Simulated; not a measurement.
**From PBEsol to G0W0: CdBr2 (layers cut from the bulk crystal)**

Wanted: the gap of CdBr2 (layers cut from the bulk crystal) with a many-body correction, and the time that it takes.

Main program and level: unnamed code; PBEsol, then G0W0 on it, plane waves, PAW.

This is a report of a sequence of runs, with most program output left out.

## 1. The structure

The cell holds 3 atoms: 2 Br and 1 Cd. Cell: a = 3.985 Å, b = 3.985 Å, c = 33.500 Å, α = 90.0°, β = 90.0°, γ = 120.0°. It derives from CdBr2. Vacuum lies along c.

Coordinates:

```cif
data_structure
_symmetry_space_group_name_H-M 'P 1'
_symmetry_Int_Tables_number 1
_cell_length_a 3.9850
_cell_length_b 3.9850
_cell_length_c 33.5000
_cell_angle_alpha 90.000
_cell_angle_beta 90.000
_cell_angle_gamma 120.000
_cell_volume 460.71
loop_
_atom_site_label
_atom_site_type_symbol
_atom_site_fract_x
_atom_site_fract_y
_atom_site_fract_z
_atom_site_occupancy
Br1 Br 0.00000 0.00000 0.45313 1
Cd2 Cd 0.33333 0.66667 0.50000 1
Br3 Br 0.66667 0.33333 0.54687 1
```

The start is a generated structure, not a measured one. The default PAW set here is soft_2. Its files were made with PBE. The Coulomb interaction is cut off across the vacuum.

## 2. Relaxing the structure

The structure is relaxed first.

This step: DFT, PBEsol-D3(BJ), plane waves, PAW.

input.yaml

```yaml
crystal:
  lattice:
    - [3.985, 0.0, 0.0]
    - [-1.9925, 3.4511112341, 0.0]
    - [0.0, 0.0, 33.5]
  atoms:
    - { symbol: Br, position: [0.0, 0.0, 0.4531305952] }
    - { symbol: Cd, position: [0.33333333, 0.66666667, 0.5] }
    - { symbol: Br, position: [0.66666667, 0.33333333, 0.5468694048] }
  periodic: [true, true, false]
kpoints:
  mp_grid: { grid: [6, 6, 1] }
hamiltonian:
  xc: pbesol
  dispersion: d3bj
scf:
  occupations: { method: fermi_dirac, width: 0.02 }
relax:
  f_tol: 0.01
  max_steps: 100
  cell: {}
```

Launch:

```
> dft run input.yaml --threads 4 --pin off --max-ram 17510MiB --backend cpu --events-out ev --progress --plain --runs-dir out
```

The job ended after 5.8 s (4 threads of Arm Neoverse V2, shared host; peak memory 0.65 GiB).

Relaxation path:

```
step  energy less that of the first step (eV)  largest force component (eV/Å)  volume (Å³)
   1                                   0.0000                          0.1673       460.71
   2                                  -0.0082                          0.1446       454.30
   3                                  -0.0140                          0.0234       450.60
   4                                  -0.0156                          0.0081       445.60
   5                                  -0.0156                          0.0016       444.78
  6*                                  -0.0152                          0.0015       444.78
```

Relaxation steps marked * repeat the geometry before them on a plane-wave basis chosen anew for their cell, so energy and pressure can jump there.

The run keeps the 12 symmetry operations that it works with, so distortions that break them were not tested.

```
cell as run  before  after  change
      a (Å)   3.985  3.915  -1.7 %
      b (Å)   3.985  3.915  -1.7 %
```

Final coordinates:

```xyz
3
Lattice="3.9155 0.0000 0.0000 -1.9577 3.3909 0.0000 0.0000 0.0000 33.5000" Properties=species:S:1:pos:R:3
Br    0.0000    0.0000   15.1749
Cd    0.0000    2.2606   16.7500
Br    1.9577    1.1303   18.3251
```

## 3. Bands along the symmetry lines

Levels along a band path and on the mesh show where this functional puts the band edges.

This step: DFT, PBEsol, plane waves, PAW.

The cell differs from the one that the last finished run ended in (c 33.500 → 29.500 Å).

input.yaml

```yaml
crystal:
  lattice:
    - [3.9154684007, 0.0, 0.0]
    - [-1.9577342004, 3.3908951027, 0.0]
    - [0.0, 0.0, 29.5]
  atoms:
    - { symbol: Br, position: [0.0, 0.0, 0.446605206] }
    - { symbol: Cd, position: [0.3333333333, 0.6666666667, 0.5] }
    - { symbol: Br, position: [0.6666666667, 0.3333333333, 0.553394794] }
  periodic: [true, true, false]
kpoints:
  mp_grid: { grid: [6, 6, 1] }
  band_path:
    path:
      - [0, 0, 0]
      - [0.5, 0, 0]
      - [0.3333333333333, 0.3333333333333, 0]
      - [0, 0, 0]
    npoints: 10
hamiltonian:
  xc: pbesol
scf:
  occupations: { method: fermi_dirac, width: 0.02 }
  n_extra_bands: 5
output:
  eigenvalues: true
  forces: true
  stress: true
  write_density: true
  write_potential: true
  elf: true
  volumetric_format: npy
```

Elapsed: 2.7 s, on 4 threads; peak memory 0.6 GiB.

Numbers from this step:

```yaml
filled_bands: 17
gap: 3.351 eV
valence_top_at: Γ
conduction_bottom_at: Γ
least_direct_gap: 3.351 eV
cell_height: 29.5 Å
thickness_between_outer_atoms: 3.150 Å
ionisation_potential_top_face: 7.097 eV
electron_affinity_top_face: 3.746 eV
```

Over mesh and path the gap is 3.351 eV, direct, at k = Γ.

The electronic bands at the labelled points (eV, zero at the top of the highest nominally filled band):

```
  point  band 14  band 15  band 16  band 17  band 18  band 19  band 20  band 21
      Γ    -0.47    -0.47     0.00     0.00     3.35     5.25     6.83     6.94
halfway    -1.22    -0.98    -0.63    -0.09     4.30     6.10     7.43     7.45
      M    -1.59    -1.44    -0.39    -0.18     3.76     5.97     7.91     7.95
halfway    -1.91    -1.66    -0.52    -0.39     4.17     6.67     7.79     8.36
      K    -2.36    -2.08    -0.55    -0.55     4.44     7.32     7.32     9.22
halfway    -1.71    -0.97    -0.52    -0.37     4.47     6.77     7.05     7.76
      Γ    -0.47    -0.47     0.00     0.00     3.35     5.25     6.83     6.94
```

Electrostatic potential energy in the ca plane at fractional y = 0.000, with atoms of Br within 0.2 Å of it. With pseudopotentials it is smooth inside the atoms' cores, unlike the true potential.

Values in eV, 6 rows by 16 columns, each cell a mean:
```
  0   0   0   0   0   0 -14 -32 -11  -2  -1   0   0   0   0   0
  0   0   0   0   0   0  -3 -11  -5  -4  -3  -1   0   0   0   0
  0   0   0   0   0   0  -1  -2  -7  -7  -6  -2   0   0   0   0
  0   0   0   0   0   0  -1  -3  -6  -6  -5  -2   0   0   0   0
  0   0   0   0   0   0  -6 -19  -6  -3  -2  -1   0   0   0   0
  0   0   0   0   0   0 -16 -32 -13  -2  -1   0   0   0   0   0
```
Columns run along c (16.0 Å, from fractional 0.20 to 0.74 of the cell; values clipped at the 3rd and 97th percentile), rows up along a (3.9 Å). Atoms in or near the plane, at fractional coordinates: Br at (0.45, 0.00).

Valence density in the ca plane at fractional y = 0.000, with atoms of Br within 0.2 Å of it. It is the smooth field of the valence electrons, not physical close to the nuclei.

Ten steps, logarithmic in the rise over the least value, from '0' (0.0 e/Å³) to '9' (1.1 e/Å³), each cell a mean:
```
00000000000000125799899753222221000000000000
00000000000000024689998654333332100000000000
00000000000000012467877655555543210000000000
00000000000000001245555566667664210000000000
00000000000000000123445677777765310000000000
00000000000000001234445666677764310000000000
00000000000000012356666555566654210000000000
00000000000000013578987654444432100000000000
00000000000000124799999753333321100000000000
00000000000000125899699753222211000000000000
```
Columns run along c (16.0 Å, from fractional 0.20 to 0.74 of the cell), rows up along a (3.9 Å). Atoms in or near the plane, at fractional coordinates: Br at (0.45, 0.00).

## 4. One-shot GW

G0W0 replaces the xc potential by a self-energy built once from the orbitals of the start. Levels are corrected in the window of bands that the input names, at points of the mesh.

This step: G0W0 on PBEsol, plane waves, PAW.

input.yaml, the sections that differ from step 3:

```yaml
kpoints:
  mp_grid: { grid: [6, 6, 1] }
scf:
  occupations: { method: fixed }
  convergence: { dr2_threshold: 1.0e-10 }
gw:
  n_empty_bands: 466
  ecut_chi: 65.0
  qp_bands: [v2, c2]
  qp_kpoints: band_edges
  screening: { model: contour_deformation }
# crystal, hamiltonian: as in step 3
# output: removed
```

Run time: 2.4 min. Hardware: 4 threads; peak memory 3 GiB; 9.4 min of CPU time.

This step gave:

- bands summed: 483
- plane waves in the screening matrix: 501
- q-points in the mesh: 36
- G0W0 gap over the corrected points: 5.578 eV
- k of the valence top: 0, 0, 0
- k of the conduction bottom: 0, 0, 0
- starting gap on the mesh: 3.351 eV
- Z at the valence top: 0.7839
- Z at the conduction bottom: 0.8290
- least direct G0W0 gap over the corrected points: 5.578 eV

Over all 7 irreducible mesh points the G0W0 gap is 5.578 eV, direct, at k = Γ. The PBEsol gap of this run on the mesh is 3.351 eV. The two states that bound the G0W0 gap lie that far apart at the start, so the correction of the gap is 5.578 − 3.351 = +2.227 eV.

Labels follow the order of the start: v1 is the top filled band, c1 the lowest empty one; levels that stay degenerate share a row, the window can cut a multiplet, doubted levels are not marked in this list, bands outside the window were not corrected, and the list may be a part of the corrected levels. The levels before and after the correction (eV, zero at the valence-band top of each column):

```
           conduction bottom  valence top
Kohn-Sham               3.35         0.00
     G0W0               5.58         0.00
```

```
             level  occupation  energy (eV)
Kohn-Sham  Γ v2-v1           2        0.000
Kohn-Sham     Γ c1           0        3.351
Kohn-Sham     Γ c2           0        5.247
     G0W0  Γ v2-v1           2        0.000
     G0W0     Γ c1           0        5.578
     G0W0     Γ c2           0        7.381
```

The parts of the quasiparticle energy for the two states that bound the G0W0 gap, in eV on the run's own scale (QP = start + Σx + Σc − Vxc, with Σc at the quasiparticle energy):

```
             edge  k  band   start       Σx      Σc      Vxc      Z      QP
      valence top  Γ    16  −7.097  −21.541   2.316  −18.125  0.784  −8.196
conduction bottom  Γ    18  −3.746   −9.347  −2.922  −13.396  0.829  −2.618
```

## 5. Spin-orbit coupling in PBEsol

This run has two-component orbitals with spin-orbit coupling.

This step: DFT, PBEsol with spin-orbit coupling, plane waves, PAW.

input.yaml, the sections that differ from step 4:

```yaml
kpoints:
  mp_grid: { grid: [6, 6, 1] }
  band_path:
    path: [[0.0, 0.0, 0.0], [0.5, 0.0, 0.0], [0.3333333333, 0.3333333333, 0.0]]
    npoints: 1
scf:
  occupations: { method: fixed }
  n_extra_bands: 10
magnetization:
  noncollinear: true
  spin_orbit: true
output:
  eigenvalues: true
  forces: true
  stress: true
# crystal, hamiltonian: as in step 4
# gw: removed
```

Wall time 8.9 s (4 threads); peak memory 1.3 GiB; 34 s of CPU time.

This step gave:

| Property | Result |
| --- | --- |
| gap | 3.194 eV |
| valence top at | Γ |
| conduction bottom at | Γ |
| least direct gap | 3.194 eV |
| cell height | 29.5 Å |
| thickness between outer atoms | 3.150 Å |
| ionisation potential (top face) | 6.932 eV |
| electron affinity (top face) | 3.738 eV |

Over mesh and listed points the gap is 3.194 eV, direct, at k = Γ. PBEsol+SOC against PBEsol: 3.194 − 3.351 = −0.157 eV, with the same mesh, set of files (read in its fully relativistic form for the spin-orbit run) and cutoff, and both edges at the same k points. The spin-orbit run sees mesh and listed points alone, so its gap is an upper bound: the coupling can move an edge off these points, and the change over the zone, its sign included where it is small, is not known.

## 6. The runs together

Each gap is the least one over the points named; times are wall times on shared hosts, not benchmarks. A G0W0 time includes the run's own self-consistent start. Runs with listed points see these and the mesh alone, so an edge that moves elsewhere is missed. Rows marked * are further runs, not shown as steps, whose inputs differ from the G0W0 step on the same start in the columns given; solver thresholds can differ too.

```
       level   mesh       files, cutoff  bands summed, screening                         points  gap (eV)  valence top  conduction bottom  least direct gap (eV)     time
      PBEsol  6×6×1  soft_2 PAW, 420 eV                        -                  mesh and path     3.351            Γ                  Γ                  3.351    2.7 s
  PBEsol+SOC  6×6×1  soft_2 PAW, 420 eV                        -         mesh and listed points     3.194            Γ                  Γ                  3.194    8.9 s
G0W0@PBEsol*  6×6×1  soft_2 PAW, 420 eV               209, 36 eV  all 7 irreducible mesh points     5.606            Γ                  Γ                  5.606     31 s
 G0W0@PBEsol  6×6×1  soft_2 PAW, 420 eV               483, 65 eV  all 7 irreducible mesh points     5.578            Γ                  Γ                  5.578  2.4 min
```

## 7. Results

| Item | Value |
| --- | --- |
| PBEsol gap over mesh and path | 3.351 eV, direct, at k = Γ |
| G0W0@PBEsol gap over all 7 irreducible mesh points | 5.578 eV, direct, at k = Γ |
| PBEsol+SOC gap over mesh and listed points | 3.194 eV |
| GW settings | 6×6×1 mesh, 466 empty bands, screening to 65 eV |
| known limits | finite bands, screening cutoff and k mesh; no spin-orbit coupling in G0W0; d shells not analysed; screening cutoff under 40 eV in some runs |

**Reading.** Over all 7 irreducible mesh points the G0W0 gap is 5.578 eV, direct, at k = Γ. The PBEsol gap of this run on the mesh is 3.351 eV. The two states that bound the G0W0 gap lie that far apart at the start, so the correction of the gap is 5.578 − 3.351 = +2.227 eV. The valence state moves by −8.196 − (−7.097) = −1.099 eV and the conduction state by −2.618 − (−3.746) = +1.128 eV, on the run's own scale; with 209 bands the edge states move by −0.894 and +1.361 eV, so the split between the edges depends on the bands and cutoff. Both edges that PBEsol shows over mesh and path lie at k points where levels were corrected. Levels at other points were not corrected, so a lower G0W0 gap elsewhere in the zone is not ruled out. From 209 bands and 36 eV to 483 bands and 65 eV the gap moves by 5.578 − 5.606 = −0.028 eV; bands and screening cutoff rise together, so their parts are not told apart. Two runs can't test a law of convergence, so the limit is not known. PBEsol+SOC against PBEsol: 3.194 − 3.351 = −0.157 eV, with the same mesh, set of files (read in its fully relativistic form for the spin-orbit run) and cutoff, and both edges at the same k points. The spin-orbit run sees mesh and listed points alone, so its gap is an upper bound: the coupling can move an edge off these points, and the change over the zone, its sign included where it is small, is not known. What spin-orbit coupling does to the G0W0 levels was not computed, so no sum with the G0W0 gap is formed. The G0W0 runs are scalar-relativistic. One-shot GW is known to converge slowly in bands for compounds with shallow d shells. The cell holds Cd; the filling of the d shell and its place against the gap were not analysed here. No pair of G0W0 runs that differ in the mesh alone is shown (6×6×1 is a supercell whose nearest images lie 23 Å apart), so the error from the mesh is not known here. G0W0 is shown with one set of atomic data (soft_2 PAW), so the error from the files is not known here. A screening cutoff under 40 eV is crude: G0W0@PBEsol with 209 bands at 36 eV.

[Paths, hosts, dates, memory and timing lines, banners, echoed tables and standing remarks are left out of the program output.]

[Logs are printed without paths, hosts, clocks, repeated set-up lines and the standing remarks that a program may print on its own settings, such as how far it seeks lower states.]

[Runs of the session that timed out or met a known fault of the program may be left out.]

[Cells called generated may have been cut or substituted from an entry of the Crystallography Open Database or the Materials Project.]

[Hosts, paths, dates, database ids (printed as entryN), source tags and the programs' standing remarks are cut or masked in the printed files.]
